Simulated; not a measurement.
# NiF3: parallel and opposed starts, part 2 of 3

Does NiF3 prefer parallel or opposed moments?

Plane-wave spin-polarised DFT; first run at LDA with U = 6 eV on Ni d; each input names its own settings.

So far. Step 3 (Order 2, typed as antiferro +−): The run ends antiferromagnetic, with moments up to 1.73 μB, 0.554 meV an atom above the first run in free energy. Step 4 (Start 3: antiferro q=(0,1/2,0) +−+−): The run ends antiferromagnetic, with moments up to 1.73 μB, 0.184 meV an atom above the first run in free energy.

**5. Order 4, typed as antiferro q=(1/2,1/2,0) +−+−**

Level of this step: LDA with U = 6 eV on Ni d; plane-wave spin-polarised DFT, collinear, default PAW files, self-consistent single point.

The density is converged from the given moments; the state reached depends on that start.

The shells start from the occupation matrices of the lowest run so far, in the hope that the orders share one orbital state.

The cell is doubled to 16 atoms to hold this order.

This run holds the same structure in another cell (a 3.218 → 6.435 Å, b 10.579 → 6.174 Å, α 107.8 → 110.0°, γ 90.4 → 58.9°).

input.yaml

```yaml
crystal:
  lattice:
    - [6.4352903428, 0.0, 0.0]
    - [3.1846485978, 5.2895737318, 0.0]
    - [-1.1913428882, -2.3500417053, 7.2093084197]
  atoms:
    - { symbol: Ni, position: [0.0, 0.0, 0.0], spin: 2.0 }
    - { symbol: Ni, position: [0.5, 0.0, 0.0], spin: -2.0 }
    - { symbol: Ni, position: [0.0, 0.5, 0.0], spin: 2.0 }
    - { symbol: Ni, position: [0.5, 0.5, 0.0], spin: -2.0 }
    - { symbol: F, position: [0.8300915, 0.393979, 0.131981] }
    - { symbol: F, position: [0.3300915, 0.393979, 0.131981] }
    - { symbol: F, position: [0.1434405, 0.484962, 0.467063] }
    - { symbol: F, position: [0.6434405, 0.484962, 0.467063] }
    - { symbol: F, position: [0.172864, 0.1046, 0.864563] }
    - { symbol: F, position: [0.672864, 0.1046, 0.864563] }
    - { symbol: F, position: [0.1699085, 0.606021, 0.868019] }
    - { symbol: F, position: [0.6699085, 0.606021, 0.868019] }
    - { symbol: F, position: [0.8565595, 0.515038, 0.532937] }
    - { symbol: F, position: [0.3565595, 0.515038, 0.532937] }
    - { symbol: F, position: [0.827136, 0.8954, 0.135437] }
    - { symbol: F, position: [0.327136, 0.8954, 0.135437] }
magnetization:
  spin_polarized: true
kpoints:
  mp_grid: { grid: [5, 5, 4] }
hamiltonian:
  xc: lda
  hubbard:
    occupation_matrices:
      a0_more:
        matrix:
          - [0.998, 0.0, 0.0, 0.0, 0.0]
          - [0.0, 0.998, 0.0, 0.0, 0.0]
          - [0.0, 0.0, 0.998, 0.0, 0.0]
          - [0.0, 0.0, 0.0, 0.998, 0.0]
          - [0.0, 0.0, 0.0, 0.0, 0.998]
      a0_less:
        matrix:
          - [0.9974, -0.0007, -0.0079, -0.0066, -0.0005]
          - [-0.0007, 0.4432, -0.0007, -0.0006, -0.4268]
          - [-0.0079, -0.0007, 0.4965, -0.4286, 0.0012]
          - [-0.0066, -0.0006, -0.4286, 0.6317, 0.0011]
          - [-0.0005, -0.4268, 0.0012, 0.0011, 0.6696]
      a1_more:
        matrix:
          - [0.998, 0.0, 0.0, 0.0, 0.0]
          - [0.0, 0.998, 0.0, 0.0, 0.0]
          - [0.0, 0.0, 0.998, 0.0, 0.0]
          - [0.0, 0.0, 0.0, 0.998, 0.0]
          - [0.0, 0.0, 0.0, 0.0, 0.998]
      a1_less:
        matrix:
          - [0.9973, 0.0002, 0.0053, 0.0048, 0.0002]
          - [0.0002, 0.4554, 0.0032, 0.0098, -0.4289]
          - [0.0053, 0.0032, 0.4892, -0.4276, -0.0066]
          - [0.0048, 0.0098, -0.4276, 0.6384, 0.0001]
          - [0.0002, -0.4289, -0.0066, 0.0001, 0.6588]
    sites:
      - { site: 0, l: d, u_eff: 6.0, starting_ns: [{ spin: up, occupation_matrix: a0_more }, { spin: down, occupation_matrix: a0_less }] }
      - { site: 1, l: d, u_eff: 6.0, starting_ns: [{ spin: up, occupation_matrix: a0_less }, { spin: down, occupation_matrix: a0_more }] }
      - { site: 2, l: d, u_eff: 6.0, starting_ns: [{ spin: up, occupation_matrix: a1_more }, { spin: down, occupation_matrix: a1_less }] }
      - { site: 3, l: d, u_eff: 6.0, starting_ns: [{ spin: up, occupation_matrix: a1_less }, { spin: down, occupation_matrix: a1_more }] }
    projectors: ortho-atomic
scf:
  occupations: { method: fermi_dirac, width: 0.1 }
  lower_state_search: "off"
checkpoint:
  write: ground.run
  compress: false
  write_wavefunctions: false
  write_every: 100000
```

Launch:

```console
$ dft run input.yaml --threads 4 --pin off --max-ram 8192MiB --backend cpu --events-out ev --progress --plain --runs-dir out
```

Numbers of over 12 decimals in the logs are rounded to 6 here.

Log:

```text
[...]
Crystal: 16 atoms, lattice volume = 245.404 Å³
Basis set: ecut = 420 eV, 4805 PW (Γ)
Bands: 99, of which v1, the nominal top of the filled ones, is band 78 counted from 1 (77 counted from 0)
Symmetry: 2 space group operations
[...]
k-points: 51 of 100
[...]
Starting moments: Σ|m| = 8 μB on 4 of 16 sites
[...]
Free energy (F): -32597.400695 eV
[...]
Internal energy: -32597.400178 eV  (E = F + TS)
E sigma→0 (E₀):  -32597.400437 eV
Entropy (-TS):   -0.000517 eV (-0.032 meV/atom)
Fermi energy:    0.539564 eV
[...]
--- Specified on-site occupations, and those of the state reported ---
  electrons in the specified blocks: 32.9150 specified, 32.9341 found
[...]
Occupation matrices written to <dir>
[key lines of the parts left out:]
SCF converged after 26 iterations
Magnetization: 0.0000 μB (78.0000 up, 78.0000 down)
```

It took 97 s on 4 threads of Arm Neoverse V2, shared host; peak memory 2.3 GiB; 6.4 min of CPU time.

The run ends antiferromagnetic, with moments up to 1.73 μB.

**6. Order 5, typed as antiferro q=(1/2,0,0) +−+−**

The shells start from the occupation matrices of the lowest run so far, in the hope that the orders share one orbital state.

The cell is doubled to 16 atoms to hold this order.

This run holds the same structure in another cell (b 6.174 → 5.290 Å, α 110.0 → 107.8°, γ 58.9 → 90.4°).

input.yaml

```yaml
crystal:
  lattice:
    - [6.4352903428, 0.0, 0.0]
    - [-0.0329965736, 5.2895737318, 0.0]
    - [-1.1913428882, -2.3500417053, 7.2093084197]
  atoms:
    - { symbol: Ni, position: [0.0, 0.0, 0.0], spin: 2.0 }
    - { symbol: Ni, position: [0.5, 0.0, 0.0], spin: -2.0 }
    - { symbol: Ni, position: [0.25, 0.5, 0.0], spin: 2.0 }
    - { symbol: Ni, position: [0.75, 0.5, 0.0], spin: -2.0 }
    - { symbol: F, position: [0.027081, 0.393979, 0.131981] }
    - { symbol: F, position: [0.527081, 0.393979, 0.131981] }
    - { symbol: F, position: [0.3859215, 0.484962, 0.467063] }
    - { symbol: F, position: [0.8859215, 0.484962, 0.467063] }
    - { symbol: F, position: [0.225164, 0.1046, 0.864563] }
    - { symbol: F, position: [0.725164, 0.1046, 0.864563] }
    - { symbol: F, position: [0.472919, 0.606021, 0.868019] }
    - { symbol: F, position: [0.972919, 0.606021, 0.868019] }
    - { symbol: F, position: [0.1140785, 0.515038, 0.532937] }
    - { symbol: F, position: [0.6140785, 0.515038, 0.532937] }
    - { symbol: F, position: [0.274836, 0.8954, 0.135437] }
    - { symbol: F, position: [0.774836, 0.8954, 0.135437] }
magnetization:
  spin_polarized: true
kpoints:
  mp_grid: { grid: [4, 6, 4] }
hamiltonian:
  xc: lda
  hubbard:
    occupation_matrices:
      a0_more:
        matrix:
          - [0.998, 0.0, 0.0, 0.0, 0.0]
          - [0.0, 0.998, 0.0, 0.0, 0.0]
          - [0.0, 0.0, 0.998, 0.0, 0.0]
          - [0.0, 0.0, 0.0, 0.998, 0.0]
          - [0.0, 0.0, 0.0, 0.0, 0.998]
      a0_less:
        matrix:
          - [0.9975, -0.0006, -0.008, -0.0068, -0.0004]
          - [-0.0006, 0.4431, -0.0009, -0.0008, -0.4267]
          - [-0.008, -0.0009, 0.4951, -0.4288, 0.0014]
          - [-0.0068, -0.0008, -0.4288, 0.6323, 0.0012]
          - [-0.0004, -0.4267, 0.0014, 0.0012, 0.6698]
      a1_more:
        matrix:
          - [0.998, 0.0, 0.0, 0.0, 0.0]
          - [0.0, 0.998, 0.0, 0.0, 0.0]
          - [0.0, 0.0, 0.998, 0.0, 0.0]
          - [0.0, 0.0, 0.0, 0.998, 0.0]
          - [0.0, 0.0, 0.0, 0.0, 0.998]
      a1_less:
        matrix:
          - [0.9974, 0.0001, 0.0055, 0.0048, 0.0001]
          - [0.0001, 0.4557, 0.0028, 0.0097, -0.4288]
          - [0.0055, 0.0028, 0.4876, -0.4279, -0.0066]
          - [0.0048, 0.0097, -0.4279, 0.6391, 0.0003]
          - [0.0001, -0.4288, -0.0066, 0.0003, 0.6589]
    sites:
      - { site: 0, l: d, u_eff: 6.0, starting_ns: [{ spin: up, occupation_matrix: a0_more }, { spin: down, occupation_matrix: a0_less }] }
      - { site: 1, l: d, u_eff: 6.0, starting_ns: [{ spin: up, occupation_matrix: a0_less }, { spin: down, occupation_matrix: a0_more }] }
      - { site: 2, l: d, u_eff: 6.0, starting_ns: [{ spin: up, occupation_matrix: a1_more }, { spin: down, occupation_matrix: a1_less }] }
      - { site: 3, l: d, u_eff: 6.0, starting_ns: [{ spin: up, occupation_matrix: a1_less }, { spin: down, occupation_matrix: a1_more }] }
    projectors: ortho-atomic
scf:
  occupations: { method: fermi_dirac, width: 0.1 }
  lower_state_search: "off"
checkpoint:
  write: ground.run
  compress: false
  write_wavefunctions: false
  write_every: 100000
```

Log:

```text
[...]
Crystal: 16 atoms, lattice volume = 245.404 Å³
Basis set: ecut = 420 eV, 4787 PW (Γ)
Bands: 99, of which v1, the nominal top of the filled ones, is band 78 counted from 1 (77 counted from 0)
Symmetry: 1 space group operations
[...]
k-points: 52 of 96 (time reversal used)
[...]
Starting moments: Σ|m| = 8 μB on 4 of 16 sites
[...]
Free energy (F): -32597.400484 eV
[...]
Internal energy: -32597.399970 eV  (E = F + TS)
E sigma→0 (E₀):  -32597.400227 eV
Entropy (-TS):   -0.000514 eV (-0.032 meV/atom)
Fermi energy:    0.516595 eV
[...]
--- Specified on-site occupations, and those of the state reported ---
  electrons in the specified blocks: 32.9130 specified, 32.9346 found
[...]
Occupation matrices written to <dir>
[key lines of the parts left out:]
SCF converged after 23 iterations
Magnetization: 0.0000 μB (78.0000 up, 78.0000 down)
```

Run time: 2.3 min. Hardware: 4 threads; peak memory 2.2 GiB; 9.3 min of CPU time.

The run ends antiferromagnetic, with moments up to 1.73 μB.

**7. Start 6: antiferro q=(1/2,1/2,0) +−−+**

To compare like with like, the orbital state of the lowest run so far is carried over.

This order needs a doubled cell of 16 atoms.

input.yaml

```yaml
crystal:
  lattice:
    - [6.4352903428, 0.0, 0.0]
    - [3.1846485978, 5.2895737318, 0.0]
    - [-1.1913428882, -2.3500417053, 7.2093084197]
  atoms:
    - { symbol: Ni, position: [0.0, 0.0, 0.0], spin: 2.0 }
    - { symbol: Ni, position: [0.5, 0.0, 0.0], spin: -2.0 }
    - { symbol: Ni, position: [0.0, 0.5, 0.0], spin: -2.0 }
    - { symbol: Ni, position: [0.5, 0.5, 0.0], spin: 2.0 }
    - { symbol: F, position: [0.8300915, 0.393979, 0.131981] }
    - { symbol: F, position: [0.3300915, 0.393979, 0.131981] }
    - { symbol: F, position: [0.1434405, 0.484962, 0.467063] }
    - { symbol: F, position: [0.6434405, 0.484962, 0.467063] }
    - { symbol: F, position: [0.172864, 0.1046, 0.864563] }
    - { symbol: F, position: [0.672864, 0.1046, 0.864563] }
    - { symbol: F, position: [0.1699085, 0.606021, 0.868019] }
    - { symbol: F, position: [0.6699085, 0.606021, 0.868019] }
    - { symbol: F, position: [0.8565595, 0.515038, 0.532937] }
    - { symbol: F, position: [0.3565595, 0.515038, 0.532937] }
    - { symbol: F, position: [0.827136, 0.8954, 0.135437] }
    - { symbol: F, position: [0.327136, 0.8954, 0.135437] }
magnetization:
  spin_polarized: true
kpoints:
  mp_grid: { grid: [5, 5, 4] }
hamiltonian:
  xc: lda
  hubbard:
    occupation_matrices:
      a0_more:
        matrix:
          - [0.998, 0.0, 0.0, 0.0, 0.0]
          - [0.0, 0.998, 0.0, 0.0, 0.0]
          - [0.0, 0.0, 0.998, 0.0, 0.0]
          - [0.0, 0.0, 0.0, 0.998, 0.0]
          - [0.0, 0.0, 0.0, 0.0, 0.998]
      a0_less:
        matrix:
          - [0.9975, -0.0006, -0.008, -0.0068, -0.0004]
          - [-0.0006, 0.4431, -0.0009, -0.0008, -0.4267]
          - [-0.008, -0.0009, 0.4951, -0.4288, 0.0014]
          - [-0.0068, -0.0008, -0.4288, 0.6323, 0.0012]
          - [-0.0004, -0.4267, 0.0014, 0.0012, 0.6698]
      a1_more:
        matrix:
          - [0.998, 0.0, 0.0, 0.0, 0.0]
          - [0.0, 0.998, 0.0, 0.0, 0.0]
          - [0.0, 0.0, 0.998, 0.0, 0.0]
          - [0.0, 0.0, 0.0, 0.998, 0.0]
          - [0.0, 0.0, 0.0, 0.0, 0.998]
      a1_less:
        matrix:
          - [0.9974, 0.0001, 0.0055, 0.0048, 0.0001]
          - [0.0001, 0.4557, 0.0028, 0.0097, -0.4288]
          - [0.0055, 0.0028, 0.4876, -0.4279, -0.0066]
          - [0.0048, 0.0097, -0.4279, 0.6391, 0.0003]
          - [0.0001, -0.4288, -0.0066, 0.0003, 0.6589]
    sites:
      - { site: 0, l: d, u_eff: 6.0, starting_ns: [{ spin: up, occupation_matrix: a0_more }, { spin: down, occupation_matrix: a0_less }] }
      - { site: 1, l: d, u_eff: 6.0, starting_ns: [{ spin: up, occupation_matrix: a0_less }, { spin: down, occupation_matrix: a0_more }] }
      - { site: 2, l: d, u_eff: 6.0, starting_ns: [{ spin: up, occupation_matrix: a1_less }, { spin: down, occupation_matrix: a1_more }] }
      - { site: 3, l: d, u_eff: 6.0, starting_ns: [{ spin: up, occupation_matrix: a1_more }, { spin: down, occupation_matrix: a1_less }] }
    projectors: ortho-atomic
scf:
  occupations: { method: fermi_dirac, width: 0.1 }
  lower_state_search: "off"
checkpoint:
  write: ground.run
  compress: false
  write_wavefunctions: false
  write_every: 100000
```

Log:

```text
[...]
Crystal: 16 atoms, lattice volume = 245.404 Å³
Basis set: ecut = 420 eV, 4805 PW (Γ)
Bands: 99, of which v1, the nominal top of the filled ones, is band 78 counted from 1 (77 counted from 0)
Symmetry: 2 space group operations
[...]
k-points: 51 of 100
[...]
Starting moments: Σ|m| = 8 μB on 4 of 16 sites
[...]
Free energy (F): -32597.400453 eV
[...]
Internal energy: -32597.399948 eV  (E = F + TS)
E sigma→0 (E₀):  -32597.400200 eV
Entropy (-TS):   -0.000505 eV (-0.032 meV/atom)
Fermi energy:    0.536313 eV
[...]
--- Specified on-site occupations, and those of the state reported ---
  electrons in the specified blocks: 32.9130 specified, 32.9340 found
[...]
Occupation matrices written to <dir>
[key lines of the parts left out:]
SCF converged after 29 iterations
Magnetization: 0.0000 μB (78.0000 up, 78.0000 down)
```

Wall time 100 s (4 threads); peak memory 2.2 GiB; 6.6 min of CPU time.

The run ends antiferromagnetic, with moments up to 1.73 μB.

**8. Start 7: ferro ++**

The same order again, its shells started from the orbital state of the lowest run.

input.yaml

```yaml
crystal:
  lattice:
    - [3.2176451714, 0.0, 0.0]
    - [-0.0329965736, 5.2895737318, 0.0]
    - [-1.1913428882, -2.3500417053, 7.2093084197]
  atoms:
    - { symbol: Ni, position: [0.0, 0.0, 0.0], spin: 2.0 }
    - { symbol: Ni, position: [0.5, 0.5, 0.0], spin: 2.0 }
    - { symbol: F, position: [0.054162, 0.393979, 0.131981] }
    - { symbol: F, position: [0.771843, 0.484962, 0.467063] }
    - { symbol: F, position: [0.450328, 0.1046, 0.864563] }
    - { symbol: F, position: [0.945838, 0.606021, 0.868019] }
    - { symbol: F, position: [0.228157, 0.515038, 0.532937] }
    - { symbol: F, position: [0.549672, 0.8954, 0.135437] }
magnetization:
  spin_polarized: true
kpoints:
  mp_grid: { grid: [8, 6, 4] }
hamiltonian:
  xc: lda
  hubbard:
    occupation_matrices:
      a0_more:
        matrix:
          - [0.998, 0.0, 0.0, 0.0, 0.0]
          - [0.0, 0.998, 0.0, 0.0, 0.0]
          - [0.0, 0.0, 0.998, 0.0, 0.0]
          - [0.0, 0.0, 0.0, 0.998, 0.0]
          - [0.0, 0.0, 0.0, 0.0, 0.998]
      a0_less:
        matrix:
          - [0.9975, -0.0006, -0.008, -0.0068, -0.0004]
          - [-0.0006, 0.4431, -0.0009, -0.0008, -0.4267]
          - [-0.008, -0.0009, 0.4951, -0.4288, 0.0014]
          - [-0.0068, -0.0008, -0.4288, 0.6323, 0.0012]
          - [-0.0004, -0.4267, 0.0014, 0.0012, 0.6698]
      a1_more:
        matrix:
          - [0.998, 0.0, 0.0, 0.0, 0.0]
          - [0.0, 0.998, 0.0, 0.0, 0.0]
          - [0.0, 0.0, 0.998, 0.0, 0.0]
          - [0.0, 0.0, 0.0, 0.998, 0.0]
          - [0.0, 0.0, 0.0, 0.0, 0.998]
      a1_less:
        matrix:
          - [0.9974, 0.0001, 0.0055, 0.0048, 0.0001]
          - [0.0001, 0.4557, 0.0028, 0.0097, -0.4288]
          - [0.0055, 0.0028, 0.4876, -0.4279, -0.0066]
          - [0.0048, 0.0097, -0.4279, 0.6391, 0.0003]
          - [0.0001, -0.4288, -0.0066, 0.0003, 0.6589]
    sites:
      - { site: 0, l: d, u_eff: 6.0, starting_ns: [{ spin: up, occupation_matrix: a0_more }, { spin: down, occupation_matrix: a0_less }] }
      - { site: 1, l: d, u_eff: 6.0, starting_ns: [{ spin: up, occupation_matrix: a1_more }, { spin: down, occupation_matrix: a1_less }] }
    projectors: ortho-atomic
scf:
  occupations: { method: fermi_dirac, width: 0.1 }
  lower_state_search: "off"
checkpoint:
  write: ground.run
  compress: false
  write_wavefunctions: false
  write_every: 100000
```

Log:

```text
[...]
Crystal: 8 atoms, lattice volume = 122.702 Å³
Basis set: ecut = 420 eV, 2403 PW (Γ)
Bands: 50, of which v1, the nominal top of the filled ones, is band 39 counted from 1 (38 counted from 0)
Symmetry: 2 space group operations
[...]
k-points: 100 of 192
[...]
Starting moments: Σ|m| = 4 μB on 2 of 8 sites
[...]
Free energy (F): -16298.700050 eV
[...]
Internal energy: -16298.699793 eV  (E = F + TS)
E sigma→0 (E₀):  -16298.699921 eV
Entropy (-TS):   -0.000257 eV (-0.032 meV/atom)
Fermi energy:    0.517105 eV
[...]
--- Specified on-site occupations, and those of the state reported ---
  electrons in the specified blocks: 16.4565 specified, 16.4686 found
[...]
Occupation matrices written to <dir>
[key lines of the parts left out:]
SCF converged after 21 iterations
Magnetization: 3.9999 μB (41.0000 up, 37.0000 down)
```

Elapsed: 33 s, on 4 threads; peak memory 1.1 GiB.

The run ends ferromagnetic, with moments up to 1.73 μB.

It ends on the same state as the earlier run of this order.

**9. Order 8, typed as antiferro q=(0,1/2,0) +−+−**

The same order again, its shells started from the orbital state of the lowest run.

input.yaml

```yaml
crystal:
  lattice:
    - [3.2176451714, 0.0, 0.0]
    - [-0.0659931472, 10.5791474636, 0.0]
    - [-1.1913428882, -2.3500417053, 7.2093084197]
  atoms:
    - { symbol: Ni, position: [0.0, 0.0, 0.0], spin: 2.0 }
    - { symbol: Ni, position: [0.0, 0.5, 0.0], spin: -2.0 }
    - { symbol: Ni, position: [0.5, 0.25, 0.0], spin: 2.0 }
    - { symbol: Ni, position: [0.5, 0.75, 0.0], spin: -2.0 }
    - { symbol: F, position: [0.054162, 0.1969895, 0.131981] }
    - { symbol: F, position: [0.054162, 0.6969895, 0.131981] }
    - { symbol: F, position: [0.771843, 0.242481, 0.467063] }
    - { symbol: F, position: [0.771843, 0.742481, 0.467063] }
    - { symbol: F, position: [0.450328, 0.0523, 0.864563] }
    - { symbol: F, position: [0.450328, 0.5523, 0.864563] }
    - { symbol: F, position: [0.945838, 0.3030105, 0.868019] }
    - { symbol: F, position: [0.945838, 0.8030105, 0.868019] }
    - { symbol: F, position: [0.228157, 0.257519, 0.532937] }
    - { symbol: F, position: [0.228157, 0.757519, 0.532937] }
    - { symbol: F, position: [0.549672, 0.4477, 0.135437] }
    - { symbol: F, position: [0.549672, 0.9477, 0.135437] }
magnetization:
  spin_polarized: true
kpoints:
  mp_grid: { grid: [8, 3, 4] }
hamiltonian:
  xc: lda
  hubbard:
    occupation_matrices:
      a0_more:
        matrix:
          - [0.998, 0.0, 0.0, 0.0, 0.0]
          - [0.0, 0.998, 0.0, 0.0, 0.0]
          - [0.0, 0.0, 0.998, 0.0, 0.0]
          - [0.0, 0.0, 0.0, 0.998, 0.0]
          - [0.0, 0.0, 0.0, 0.0, 0.998]
      a0_less:
        matrix:
          - [0.9975, -0.0006, -0.008, -0.0068, -0.0004]
          - [-0.0006, 0.4431, -0.0009, -0.0008, -0.4267]
          - [-0.008, -0.0009, 0.4951, -0.4288, 0.0014]
          - [-0.0068, -0.0008, -0.4288, 0.6323, 0.0012]
          - [-0.0004, -0.4267, 0.0014, 0.0012, 0.6698]
      a1_more:
        matrix:
          - [0.998, 0.0, 0.0, 0.0, 0.0]
          - [0.0, 0.998, 0.0, 0.0, 0.0]
          - [0.0, 0.0, 0.998, 0.0, 0.0]
          - [0.0, 0.0, 0.0, 0.998, 0.0]
          - [0.0, 0.0, 0.0, 0.0, 0.998]
      a1_less:
        matrix:
          - [0.9974, 0.0001, 0.0055, 0.0048, 0.0001]
          - [0.0001, 0.4557, 0.0028, 0.0097, -0.4288]
          - [0.0055, 0.0028, 0.4876, -0.4279, -0.0066]
          - [0.0048, 0.0097, -0.4279, 0.6391, 0.0003]
          - [0.0001, -0.4288, -0.0066, 0.0003, 0.6589]
    sites:
      - { site: 0, l: d, u_eff: 6.0, starting_ns: [{ spin: up, occupation_matrix: a0_more }, { spin: down, occupation_matrix: a0_less }] }
      - { site: 1, l: d, u_eff: 6.0, starting_ns: [{ spin: up, occupation_matrix: a0_less }, { spin: down, occupation_matrix: a0_more }] }
      - { site: 2, l: d, u_eff: 6.0, starting_ns: [{ spin: up, occupation_matrix: a1_more }, { spin: down, occupation_matrix: a1_less }] }
      - { site: 3, l: d, u_eff: 6.0, starting_ns: [{ spin: up, occupation_matrix: a1_less }, { spin: down, occupation_matrix: a1_more }] }
    projectors: ortho-atomic
scf:
  occupations: { method: fermi_dirac, width: 0.1 }
  lower_state_search: "off"
checkpoint:
  write: ground.run
  compress: false
  write_wavefunctions: false
  write_every: 100000
```

Log:

```text
[...]
Crystal: 16 atoms, lattice volume = 245.404 Å³
Basis set: ecut = 420 eV, 4811 PW (Γ)
Bands: 99, of which v1, the nominal top of the filled ones, is band 78 counted from 1 (77 counted from 0)
Symmetry: 1 space group operations
[...]
k-points: 50 of 96 (time reversal used)
[...]
Starting moments: Σ|m| = 8 μB on 4 of 16 sites
[...]
Free energy (F): -32597.397154 eV
[...]
Internal energy: -32597.396657 eV  (E = F + TS)
E sigma→0 (E₀):  -32597.396906 eV
Entropy (-TS):   -0.000497 eV (-0.031 meV/atom)
Fermi energy:    0.512885 eV
[...]
--- Specified on-site occupations, and those of the state reported ---
  electrons in the specified blocks: 32.9130 specified, 32.9348 found
[...]
Occupation matrices written to <dir>
[key lines of the parts left out:]
SCF converged after 22 iterations
Magnetization: 0.0000 μB (78.0000 up, 78.0000 down)
```

It took 61 s on 4 threads; peak memory 1.9 GiB.

The run ends antiferromagnetic, with moments up to 1.73 μB, 0.184 meV an atom above the first run in free energy.

It ends on the same state as the earlier run of this order.

(Part 2 of 3 ends here.)

[Logs and program files are shortened in this print: banners, set-up blocks, solver, clock and traceback lines can be left out without a mark of their own.]

[Logs are printed without paths, hosts, clocks, repeated set-up lines and the standing remarks that a program may print on its own settings, such as how far it seeks lower states.]

[Hosts, paths, dates, database ids (printed as entryN), source tags and the programs' standing remarks are cut or masked in the printed files.]

[Where a cell is said to come from a database of computed structures, the database is the Materials Project.]
